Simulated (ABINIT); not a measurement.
# K2S (Fm-3m): a self-consistent loop beyond G0W0, cycle by cycle, part 3 of 3

Aim: iterate the self-energy on K2S (Fm-3m) and follow the gap from cycle to cycle.

ABINIT 10.8.3; PBE and many-body steps on it, plane waves. Known limits of the many-body steps: not at the basis limit; coarse k mesh.

So far. Step 11 (QSGW, cycle 3): Against the cycle before, the gap moves by −0.035 eV.

## 12. Screening, 2×2×2 mesh, 53 bands, screening to 87.1 eV

This step: RPA screening on PBE, plane waves, norm-conserving pseudopotentials.

run.abi

```
acell 3*1.0 Angstrom
rprim 
  -0.000000000000 3.695500000000 3.695500000000
  3.695500000000 -0.000000000000 3.695500000000
  3.695500000000 3.695500000000 -0.000000000000
ntypat 2
znucl 19 16
natom 3
typat 1 1 2
xred 
  0.250000000000 0.250000000000 0.250000000000
  0.750000000000 0.750000000000 0.750000000000
  0.000000000000 0.000000000000 0.000000000000
pp_dirpath "pseudos"
pseudos "K.upf, S.upf"
ecut 33
ngkpt 2 2 2
nshiftk 1
shiftk 0 0 0
kptopt 1
chksymbreak 0
istwfk *1
occopt 1
irdwfk 1
optdriver 3
nband 53
ecuteps 3.2
inclvkb 2
awtr 1
symchi 1
gwcalctyp 28
mbpt_sciss 1.942 eV
nqptdm 1
qptdm 
  0 0 0
indata_prefix "in"
outdata_prefix "out"
tmpdata_prefix "tmp"
```

Launch:

```sh
> OMP_NUM_THREADS=1 mpirun -n 4 abinit run.abi > log
```

Numbers of over 12 decimals in the logs are rounded to 6 here.

Log:

```text
.Version 10.8.3 of ABINIT. v10.8.2 released Aug 2026.

 Symmetries : space group Fm -3 m (#225); Bravais cF (face-center cubic)
[... echo of the input left out ...]
== DATASET  1 ==================================================================
-   mpi_nproc: 4, omp_nthreads: 1 (-1 if OMP is not activated)

--- !DatasetInfo
iteration_state: {dtset: 1, }
dimensions: {natom: 3, nkpt: 3, mband: 53, nsppol: 1, nspinor: 1, nspden: 1, mpw: 6218, }
cutoff_energies: {ecut:  33.0, pawecutdg:  -1.0, }
[...]
[... chi0 elements left out ...]
 For q-point:  0.000010 0.000020 0.000030
  dielectric constant =   2.8408
  dielectric constant without local fields =   3.3595

  Average fulfillment of the sum rule on Im[epsilon] for q-point    1 :     53.93  [%]
[... wings left out ...]
== END DATASET(S) ==============================================================
================================================================================

 -outvars: echo values of variables after computation  --------
           etotal      0.0000000000E+00
            nband          53
             nkpt           3
          spgroup         225
 [... the other variables as echoed above ...]

 Calculation completed.
```

It took 6 s on 4 MPI ranks of Arm Neoverse N1, shared host; peak memory 0.36 GiB.

This step gave:

```
ε∞ with local fields, on this mesh, along the program's q direction : 2.841
the same without local fields                                       : 3.360
plasma frequency                                                    : 18.11 eV
plane waves in the screening matrix                                 : 169
```

This screening uses the functional's bands under a rigid shift, the mean opening of the cycle before.

## 13. Screening, 2×2×2 mesh, 53 bands, screening to 87.1 eV

This step: RPA screening on PBE from quasiparticle energies and orbitals, plane waves, norm-conserving pseudopotentials.

Changes to run.abi since step 12:

```diff
@@ -30,7 +30,8 @@
 symchi 1
+irdqps 1
 gwcalctyp 28
-mbpt_sciss 1.942 eV
-nqptdm 1
+nqptdm 2
 qptdm 
-  0 0 0
+  0.5000000000 0.0000000000 0.0000000000
+  0.5000000000 0.5000000000 0.0000000000
 indata_prefix "in"
```

mrgscr.stdin

```
2
merged
q0_SCR
out_SCR
1
```

Launch:

```sh
> OMP_NUM_THREADS=1 mpirun -n 4 abinit run.abi > log; mrgscr < mrgscr.stdin
```

Log:

```text
.Version 10.8.3 of ABINIT. v10.8.2 released Aug 2026.

 Symmetries : space group Fm -3 m (#225); Bravais cF (face-center cubic)
[... echo of the input left out ...]
== DATASET  1 ==================================================================
-   mpi_nproc: 4, omp_nthreads: 1 (-1 if OMP is not activated)

--- !DatasetInfo
iteration_state: {dtset: 1, }
dimensions: {natom: 3, nkpt: 3, mband: 53, nsppol: 1, nspinor: 1, nspden: 1, mpw: 6218, }
cutoff_energies: {ecut:  33.0, pawecutdg:  -1.0, }
[...]
q-point number  2        q = ( 0.500000, 0.500000, 0.000000) [r.l.u.]
--------------------------------------------------------------------------------
[... chi0 elements left out ...]
  Average fulfillment of the sum rule on Im[epsilon] for q-point    3 :     61.40  [%]

== END DATASET(S) ==============================================================
================================================================================

 -outvars: echo values of variables after computation  --------
           etotal      0.0000000000E+00
            nband          53
             nkpt           3
          spgroup         225
 [... the other variables as echoed above ...]

 Calculation completed.
```

The job ended after 4.9 s (4 MPI ranks; peak memory 0.33 GiB; 19 s of CPU time).

This step gave:

- plasma frequency: 18.11 eV
- plane waves in the screening matrix: 169

This screening reads the quasiparticle levels of the cycle before.

## 14. QSGW, cycle 4

This step: QSGW on PBE, plane waves, norm-conserving pseudopotentials.

Changes to run.abi since step 13:

```diff
@@ -24,14 +24,20 @@
 irdwfk 1
-optdriver 3
+optdriver 4
 nband 53
-ecuteps 3.2
-inclvkb 2
-awtr 1
-symchi 1
-irdqps 1
 gwcalctyp 28
-nqptdm 2
-qptdm 
+ecutsigx 33
+symsigma 0
+nkptgw 3
+kptgw 
+  0.0000000000 0.0000000000 0.0000000000
   0.5000000000 0.0000000000 0.0000000000
   0.5000000000 0.5000000000 0.0000000000
+bdgw 
+  10 18
+  10 18
+  10 18
+ecuteps 3.2
+irdscr 1
+ppmodel 1
+irdqps 1
 indata_prefix "in"
```

Launch:

```sh
> OMP_NUM_THREADS=1 mpirun -n 4 abinit run.abi > log
```

Log:

```text
.Version 10.8.3 of ABINIT. v10.8.2 released Aug 2026.

 Symmetries : space group Fm -3 m (#225); Bravais cF (face-center cubic)
[... echo of the input left out ...]
== DATASET  1 ==================================================================
-   mpi_nproc: 4, omp_nthreads: 1 (-1 if OMP is not activated)

--- !DatasetInfo
iteration_state: {dtset: 1, }
dimensions: {natom: 3, nkpt: 3, mband: 53, nsppol: 1, nspinor: 1, nspden: 1, mpw: 6218, }
cutoff_energies: {ecut:  33.0, pawecutdg:  -1.0, }
[...]
Convergence of QP corrections
 >>>>> For spin  1 <<<<<
.  kptgw no:  1; Maximum DeltaE = (   0.000   0.000) for band index:  3
.  kptgw no:  2; Maximum DeltaE = (  -0.027  -0.000) for band index:  2
.  kptgw no:  3; Maximum DeltaE = (  -0.009   0.000) for band index:  6

== END DATASET(S) ==============================================================
================================================================================

 -outvars: echo values of variables after computation  --------
           etotal      0.0000000000E+00
            nband          53
             nkpt           3
          spgroup         225
 [... the other variables as echoed above ...]

 Calculation completed.
```

Run time: 13 s. Hardware: 4 MPI ranks; peak memory 1 GiB.

Numbers from this step:

```yaml
quasiparticle_gap_on_the_points_computed: 4.289 eV
gap_of_the_density_functional_on_the_mesh: 2.395 eV
k_of_the_valence_top: 0.5, 0.5, 0
k_of_the_conduction_bottom: 0, 0, 0
least_direct_quasiparticle_gap_on_the_computed_points: 4.474 eV
```

Against the cycle before, the gap moves by +0.016 eV.

## 15. Side by side

Times are wall times on 4 MPI ranks of Arm Neoverse N1, shared host, good to a factor of about two. A run's time includes the screening step that it read.

| run | mesh | bands | screening cutoff (eV) | DFT gap (eV) | gap on the mesh (eV) | direct (eV) | ε∞ used | time |
| --- | --- | --- | --- | --- | --- | --- | --- | --- |
| G0W0 | 2×2×2 | 53 | 87.1 | 2.395 | 3.625 | 3.824 | 3.50 | 13 s |
| QSGW, cycle 1 | 2×2×2 | 53 | 87.1 | 2.395 | 3.910 | 4.096 | 3.50 | 21 s |
| QSGW, cycle 2 | 2×2×2 | 53 | 87.1 | 2.395 | 4.308 | 4.494 | 2.93 | 24 s |
| QSGW, cycle 3 | 2×2×2 | 53 | 87.1 | 2.395 | 4.273 | 4.457 | 2.83 | 24 s |
| QSGW, cycle 4 | 2×2×2 | 53 | 87.1 | 2.395 | 4.289 | 4.474 | 2.84 | 24 s |

## 16. Summary of results

| Quantity | Value |
| --- | --- |
| G0W0 | 3.625 eV |
| QSGW, cycle 1 | 3.910 eV |
| QSGW, cycle 2 | 4.308 eV |
| QSGW, cycle 3 | 4.273 eV |
| QSGW, cycle 4 | 4.289 eV |
| known limits | not at the basis limit; coarse k mesh |

**Reading.** Only the bands that the input lists are updated; the others, empty or deep, keep the functional's energies or take a rigid shift. QSGW ends at 4.29 eV, +0.66 eV from G0W0, after 4 cycles that took 86 s beside the first screening; the last moved the gap by 0.016 eV. Bands and cutoff are finite, so the gap is not at the basis limit. The miss can reach some tenths of an eV and take either sign; the mesh is an error of its own. In the G0W0 runs levels were corrected at 2 k points alone, so a gap called «on the mesh» is the least over those, and an edge elsewhere would be missed. The 2×2×2 mesh is coarse for this cell, which bears on the long-range parts of exchange and screening. In the updated screening the q = 0 part is built from Kohn-Sham bands under a rigid shift, the other q from the quasiparticle levels.

[Paths, hosts, dates, memory and timing lines, banners, echoed tables and standing remarks are left out of the program output.]

[Logs are printed without paths, hosts, clocks, repeated set-up lines and the standing remarks that a program may print on its own settings, such as how far it seeks lower states.]

[Runs of the session that timed out or met a known fault of the program may be left out.]

[Hosts, paths, dates, database ids (printed as entryN), source tags and the programs' standing remarks are cut or masked in the printed files.]

[G0W0 gaps are taken among the corrected bands and points alone; a level outside them can change the order at an edge.]

[Where the unnamed code stands beside ABINIT at settings called matched, ABINIT's density can come from a denser mesh and the files from another edition; pairs whose starting gaps differed by over 0.03 eV were left out, so agreement reads better than it is.]
